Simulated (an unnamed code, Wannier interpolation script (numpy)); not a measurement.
## MnHg: Hall response at cheaper and tighter settings

Cheaper and tighter settings are run for MnHg. Which results move, and what do they cost?

Program: the unnamed code. Level of theory: PBE, plane waves, spinors with spin–orbit coupling; Wannier interpolation. Results are calculated unless marked as measured.

This is a report of a sequence of runs, with most program output left out.

### Step 1. Starting point

The structure is tetragonal, space group P4/mmm (No. 123). The conventional cell has a = 3.288 Å, b = 3.288 Å, c = 3.313 Å, α = 90.00°, β = 90.00°, γ = 90.00°. Nearest to Mn lie 8 Hg at 2.85 Å. Nearest to Hg lie 8 Mn at 2.85 Å. Farther neighbours are not listed.

Structure file:

```cif
data_structure
_symmetry_space_group_name_H-M 'P4/mmm'
_symmetry_Int_Tables_number 123
_cell_length_a 3.2880
_cell_length_b 3.2880
_cell_length_c 3.3130
_cell_angle_alpha 90.000
_cell_angle_beta 90.000
_cell_angle_gamma 90.000
_cell_volume 35.82
loop_
_atom_site_label
_atom_site_type_symbol
_atom_site_symmetry_multiplicity
_atom_site_Wyckoff_symbol
_atom_site_fract_x
_atom_site_fract_y
_atom_site_fract_z
_atom_site_occupancy
Mn1 Mn 1 d 0.50000 0.50000 0.50000 1
Hg1 Hg 1 a 0.00000 0.00000 0.00000 1
```

The cell is taken from the Crystallography Open Database. 

### Step 2. The state with spin–orbit coupling, the unnamed code

Without spin–orbit coupling the anomalous Hall conductivity of a collinear magnet vanishes, so the run uses two-component states. It also sets the energy scale for the windows of the Wannier step. With the coupling on, the direction of the moments lowers the symmetry and decides which components may be finite. A path through the zone is solved too, as a test for the model.

Starting order: parallel moments, majority spin along (0.00, 0.00, 1.00).

Input file input.yaml:

```yaml
crystal:
  lattice:
    - [3.288, 0.0, 0.0]
    - [0.0, 3.288, 0.0]
    - [0.0, 0.0, 3.313]
  atoms:
    - { symbol: Mn, position: [0.5, 0.5, 0.5], spin: 3.5, spin_axis: [0.0, 0.0, 1.0] }
    - { symbol: Hg, position: [0.0, 0.0, 0.0] }
kpoints:
  mp_grid: { grid: [5, 5, 5] }
  band_path:
    path:
      - [0.0, 0.0, 0.0]
      - [0.0, 0.5, 0.0]
      - [0.5, 0.5, 0.0]
      - [0.0, 0.0, 0.0]
      - [0.0, 0.0, 0.5]
      - [0.0, 0.5, 0.5]
    npoints: 15
scf:
  occupations: { method: fermi_dirac, width: 0.05 }
  n_extra_bands: 19
  max_iter: 120
hamiltonian:
  xc: pbe
  pseudopotentials: { kind: nc_fr }
magnetization:
  noncollinear: true
  spin_orbit: true
basis:
  ecutwfc: 910.0
output:
  write_bands: true
  eigenvalues: true
checkpoint:
  write: ck
```

The run is started by

```
dft run input.yaml --threads 2 --pin off --max-ram 5120MiB --backend cpu --events-out ev --progress --plain --runs-dir out
```

The job ended after 46 s (2 threads of Arm Neoverse V1, shared host; peak memory 0.66 GiB; 92 s of CPU time).

Numbers from this step:

- Fermi energy: 16.69 eV
- magnetization: 4.021 μB

The run ends ferromagnetic, in the typed pattern.

The cutoff lies under the one recommended for these potentials, to save time; total energies need not be converged at it.

### Step 3. The Wannier set

The dense sums are done on a tight-binding model made from this coarse mesh. The frozen window covers the Fermi energy, where the model has to be best; the outer window reaches high to give the trial orbitals states to project on.

Trial orbitals: Mn 4s, Mn 4p, Mn 3d, Hg 6s, Hg 6p and Hg 5d (36 spinor functions). The windows are counted from the Fermi energy of the run before: outer to 36.4 eV above it, frozen to 2.0 eV.

input.yaml, the sections that differ from step 2:

```yaml
kpoints:
  mp_grid: { grid: [5, 5, 5] }
checkpoint:
  read: ck
  post_process_only: true
output:
  wannier:
    kmesh: [4, 4, 4]
    projections:
      - { species: Mn, l: s, shell: 4 }
      - { species: Mn, l: p, shell: 4 }
      - { species: Mn, l: d, shell: 3 }
      - { species: Hg, l: s, shell: 6 }
      - { species: Hg, l: p, shell: 6 }
      - { species: Hg, l: d, shell: 5 }
    seedname: w
    disentanglement:
      window: [6.7, 53.04]
      frozen_window: [6.7, 18.69]
      conv_tol: 1.0e-07
      mix: 1.0
    minimise: true
    conv_tol: 1.0e-05
    max_iter: 1500
    write_tb: true
    ahc: { kmesh: [16, 16, 16], sigma_tolerance_s_per_cm: 50.0 }
# crystal, scf, hamiltonian, magnetization, basis: as in step 2
```

Run time: 2.8 min. Hardware: 2 threads; peak memory 0.95 GiB; 5.6 min of CPU time.

This step gave:

* gauge-invariant spread: 25.18 Å²
* total spread: 31.02 Å²
* line searches of the spread: 37
* subspace iterations: 41
* mean miss of frozen states between mesh points: 0.007040 eV

The run warns that some states missed the solver's threshold; the test on the path below shows whether that reached the model.

### Step 4. Berry-phase sums

Now the model is summed over the zone. Several meshes show the convergence; the finer ones use the symmetry of the state to skip equivalent points.

A script picks the subspace from the projections, lowers the spread by a short descent, and takes spin and orbital operators from the orthonormalised projections. Pairs of states closer than 0.02 eV are damped in the spin and orbital sums (the key broadening serves the optics alone). Meshes are rounded to multiples of the Wannier mesh, and the results are averaged over the point group, which imposes its zeros and equalities. The tops of the windows are set anew from the energies on the Wannier mesh. The key l_leaves_out drops the listed p shells from the orbital operator. Vectors are given as (σ_yz, σ_zx, σ_xy). The axis is that of the majority spin, which the programs print as a positive magnetization (up less down electrons); the magnetic moment of electrons points against their spin, so papers that count along it give the other sign.

Input file berry.in:

```
seed = w
model = projections
fermi_energy = 16.69002
temperature = 300
threads = 2
electrons = 19
moments = -0.000 -0.000 3.630  0.000 -0.000 0.032
meshes = 16 16 16  36 36 36  56 56 56
reduce_mesh = true
outer_window = 6.7 52.93
frozen_window = 6.7 18.69
subspace_iterations = 15
spread_steps = 150
start = atomic
l_leaves_out = 2 5  # p shells of the metals
broadening = 0.05
plane = -0.5 -0.5 -0.0  1 0 0  0 1 0
plane_points = 61
node_window = 0.2
node_mesh = 14
tight_binding_limit = true
bands_file = bands.tsv
path = 0 0 0  0 0.5 0  0.5 0.5 0  0 0 0  0 0 0.5  0 0.5 0.5
check_window = 1.5
```

The run is started by

```
python berry.py berry.in
```

The job ended after 72 s (2 threads; peak memory 0.35 GiB; 1.9 min of CPU time).

Counting electrons on the dense mesh moves the Fermi energy by -20 meV from the typed one; the mesh and smearing of the self-consistent run and the miss of the model all enter. All sums of the script use the moved value.

The model follows the run's bands within 1.5 eV of the Fermi energy to 20 meV r.m.s. and 119 meV at worst, inside the 50 and 400 meV that were set as limits.

On the meshes from coarse to fine the Hall conductivity along the spin axis at 300 K reads -43, -3 and -10 S/cm. The value is small, and the last step changes it by about 6.

On the meshes from coarse to fine the spin Hall component z:xy at 300 K reads 88, 122 and 113 (hbar/e) S/cm. The last step changes it by about 8 %.

T = 300 K, mesh [56, 56, 56]. Anomalous Hall conductivity, xy against shift of the Fermi energy, zero at the neutral filling:

```
shift of the Fermi energy (eV)  anomalous Hall conductivity, xy (S/cm)
                         -1.50                                    -158
                         -1.35                                    -198
                         -1.20                                    -241
                         -1.05                                    -365
                         -0.95                                    -326
                         -0.80                                    -367
                         -0.65                                    -289
                         -0.50                                    -236
                         -0.35                                    -176
                         -0.20                                   -67.8
                         -0.05                                   -15.4
                          0.00                                    -9.6
                          0.05                                   -14.1
                          0.20                                   -71.8
                          0.35                                   -67.3
                          0.50                                    -246
                          0.65                                    -491
                          0.80                                    64.1
                          0.95                                     404
                          1.05                                    85.8
                          1.20                                    83.1
                          1.35                                    -341
                          1.50                                     147
```

T = 300 K, mesh [56, 56, 56]. The spin Hall conductivity, z:xy by shift of the Fermi energy, zero at the neutral filling:

| shift of the Fermi energy (eV) | spin Hall conductivity, z:xy ((hbar/e) S/cm) |
| --- | --- |
| -1.50 | 267 |
| -1.40 | 215 |
| -1.30 | 162 |
| -1.20 | 160 |
| -1.10 | 165 |
| -1.00 | 148 |
| -0.90 | 140 |
| -0.80 | 185 |
| -0.65 | 192 |
| -0.55 | 177 |
| -0.45 | 180 |
| -0.35 | 172 |
| -0.25 | 157 |
| -0.15 | 145 |
| -0.05 | 126 |
| 0.00 | 113 |
| 0.05 | 95.3 |
| 0.15 | 58.4 |
| 0.25 | 21.4 |
| 0.35 | -3.9 |
| 0.45 | -89.6 |
| 0.55 | -216 |
| 0.65 | -296 |
| 0.80 | -196 |
| 0.90 | -182 |
| 1.00 | -174 |
| 1.10 | -130 |
| 1.20 | -75.1 |
| 1.30 | 23.4 |
| 1.40 | 15.1 |
| 1.50 | 35.7 |

### Step 5. Self-consistent run, the unnamed code

The chain is run anew with the cutoff, the self-consistent mesh and the top of the frozen window raised together, so their effects aren't told apart.

Starting order: parallel moments, majority spin along (0.00, 0.00, 1.00).

input.yaml, the sections that differ from step 3:

```yaml
kpoints:
  mp_grid: { grid: [6, 6, 6] }
  band_path:
    path:
      - [0.0, 0.0, 0.0]
      - [0.0, 0.5, 0.0]
      - [0.5, 0.5, 0.0]
      - [0.0, 0.0, 0.0]
      - [0.0, 0.0, 0.5]
      - [0.0, 0.5, 0.5]
    npoints: 15
basis:
  ecutwfc: 1040.0
output:
  write_bands: true
  eigenvalues: true
checkpoint:
  write: ck
# crystal, scf, hamiltonian, magnetization: as in step 3
```

The run is started by

```
dft run input.yaml --threads 2 --pin off --max-ram 5120MiB --backend cpu --events-out ev --progress --plain --runs-dir out
```

Wall time 78 s (2 threads); peak memory 0.75 GiB.

Read from the output:

```
Fermi energy  : 16.71 eV
magnetization : 3.976 μB
```

The run ends ferromagnetic, in the typed pattern.

Against the run before, the free energy moves by -264 meV an atom.

### Step 6. Overlaps and projections

The Wannier step is made anew for this run.

Trial orbitals: Mn 4s, Mn 4p, Mn 3d, Hg 6s, Hg 6p and Hg 5d (36 spinor functions). The windows are counted from the Fermi energy of the run before: outer to 36.4 eV above it, frozen to 3.0 eV.

input.yaml, the sections that differ from step 5:

```yaml
kpoints:
  mp_grid: { grid: [6, 6, 6] }
checkpoint:
  read: ck
  post_process_only: true
output:
  wannier:
    kmesh: [4, 4, 4]
    projections:
      - { species: Mn, l: s, shell: 4 }
      - { species: Mn, l: p, shell: 4 }
      - { species: Mn, l: d, shell: 3 }
      - { species: Hg, l: s, shell: 6 }
      - { species: Hg, l: p, shell: 6 }
      - { species: Hg, l: d, shell: 5 }
    seedname: w
    disentanglement:
      window: [6.7, 53.05]
      frozen_window: [6.7, 19.71]
      conv_tol: 1.0e-07
      mix: 1.0
    minimise: true
    conv_tol: 1.0e-05
    max_iter: 1500
    write_tb: true
    ahc: { kmesh: [16, 16, 16], sigma_tolerance_s_per_cm: 50.0 }
# crystal, scf, hamiltonian, magnetization, basis: as in step 5
```

Elapsed: 3.8 min, on 2 threads; peak memory 1.1 GiB.

Read from the output:

```yaml
gauge_invariant_spread: 25.53 Å²
total_spread: 31.56 Å²
line_searches_of_the_spread: 37
subspace_iterations: 38
mean_miss_of_frozen_states_between_mesh_points: 0.01250 eV
```

The run warns that some states missed the solver's threshold; the test on the path below shows whether that reached the model.

### Step 7. Sums over the zone

The script again builds its own model from the overlaps and sums it.

Input file berry.in:

```
seed = w
model = projections
fermi_energy = 16.70587
temperature = 300
threads = 2
electrons = 19
moments = -0.000 0.000 3.617  0.000 -0.000 0.020
meshes = 16 16 16  36 36 36  56 56 56
reduce_mesh = true
outer_window = 6.7 52.88
frozen_window = 6.7 19.71
subspace_iterations = 15
spread_steps = 150
start = atomic
l_leaves_out = 2 5  # p shells of the metals
broadening = 0.2
plane = -0.5 -0.5 -0.0  1 0 0  0 1 0
plane_points = 61
node_window = 0.2
node_mesh = 14
tight_binding_limit = true
bands_file = bands.tsv
path = 0 0 0  0 0.5 0  0.5 0.5 0  0 0 0  0 0 0.5  0 0.5 0.5
check_window = 1.5
```

The run is started by

```
python berry.py berry.in
```

Wall time 76 s (2 threads); peak memory 0.33 GiB; 2.2 min of CPU time.

Counting electrons on the dense mesh moves the Fermi energy by -54 meV from the typed one; the mesh and smearing of the self-consistent run and the miss of the model all enter. All sums of the script use the moved value.

The model follows the run's bands within 1.5 eV of the Fermi energy to 14 meV r.m.s. and 89 meV at worst, inside the 50 and 400 meV that were set as limits.

On the meshes from coarse to fine the Hall conductivity along the spin axis at 300 K reads -74, -27 and -33 S/cm. The last step changes it by about 18 %, so the sum is not converged.

On the meshes from coarse to fine the spin Hall component z:xy at 300 K reads 62, 98 and 89 (hbar/e) S/cm. The last step changes it by about 10 %, so the sum is not converged.

### Step 8. SCF on spinors, the unnamed code

The chain is run anew with the cutoff, the self-consistent mesh, the Wannier mesh and the top of the frozen window raised together, so their effects aren't told apart.

Starting order: parallel moments, majority spin along (0.00, 0.00, 1.00).

input.yaml, the sections that differ from step 6:

```yaml
kpoints:
  mp_grid: { grid: [8, 8, 8] }
  band_path:
    path:
      - [0.0, 0.0, 0.0]
      - [0.0, 0.5, 0.0]
      - [0.5, 0.5, 0.0]
      - [0.0, 0.0, 0.0]
      - [0.0, 0.0, 0.5]
      - [0.0, 0.5, 0.5]
    npoints: 15
basis:
  ecutwfc: 1310.0
output:
  write_bands: true
  eigenvalues: true
checkpoint:
  write: ck
# crystal, scf, hamiltonian, magnetization: as in step 6
```

The run is started by

```
dft run input.yaml --threads 2 --pin off --max-ram 5120MiB --backend cpu --events-out ev --progress --plain --runs-dir out
```

Wall time 2.4 min (2 threads); peak memory 1.2 GiB.

Read from the output:

```
Fermi energy  : 16.63 eV
magnetization : 3.914 μB
```

The run ends ferromagnetic, in the typed pattern.

Against the run before, the free energy moves by -51 meV an atom.

### Step 9. Wannier functions

Trial orbitals: Mn 4s, Mn 4p, Mn 3d, Hg 6s, Hg 6p and Hg 5d (36 spinor functions). The windows are counted from the Fermi energy of the run before: outer to 36.4 eV above it, frozen to 4.0 eV.

input.yaml, the sections that differ from step 8:

```yaml
kpoints:
  mp_grid: { grid: [8, 8, 8] }
checkpoint:
  read: ck
  post_process_only: true
output:
  wannier:
    kmesh: [5, 5, 5]
    projections:
      - { species: Mn, l: s, shell: 4 }
      - { species: Mn, l: p, shell: 4 }
      - { species: Mn, l: d, shell: 3 }
      - { species: Hg, l: s, shell: 6 }
      - { species: Hg, l: p, shell: 6 }
      - { species: Hg, l: d, shell: 5 }
    seedname: w
    disentanglement:
      window: [6.72, 52.97]
      frozen_window: [6.72, 20.63]
      conv_tol: 1.0e-07
      mix: 0.5
    minimise: true
    conv_tol: 1.0e-05
    max_iter: 1500
    write_tb: true
    ahc: { kmesh: [15, 15, 15], sigma_tolerance_s_per_cm: 50.0 }
# crystal, scf, hamiltonian, magnetization, basis: as in step 8
```

It took 5.5 min on 2 threads; peak memory 2.5 GiB; 11 min of CPU time.

This step gave:

* gauge-invariant spread: 26.55 Å²
* total spread: 32.83 Å²
* line searches of the spread: 32
* subspace iterations: 90
* mean miss of frozen states between mesh points: 0.007131 eV

The run warns that some states missed the solver's threshold; the test on the path below shows whether that reached the model.

(Continued in part 2 of 2.)

[Logs and program files are shortened in this print: banners, set-up blocks, solver, clock and traceback lines can be left out without a mark of their own.]

[Logs are printed without paths, hosts, clocks, repeated set-up lines and the standing remarks that a program may print on its own settings, such as how far it seeks lower states.]

[Hosts, paths, dates, database ids (printed as entryN), source tags and the programs' standing remarks are cut or masked in the printed files.]

[Where a cell is said to come from a database of computed structures, the database is the Materials Project.]

[Lattice constants of own cells that a recipe calls measured were typed without a cited source.]
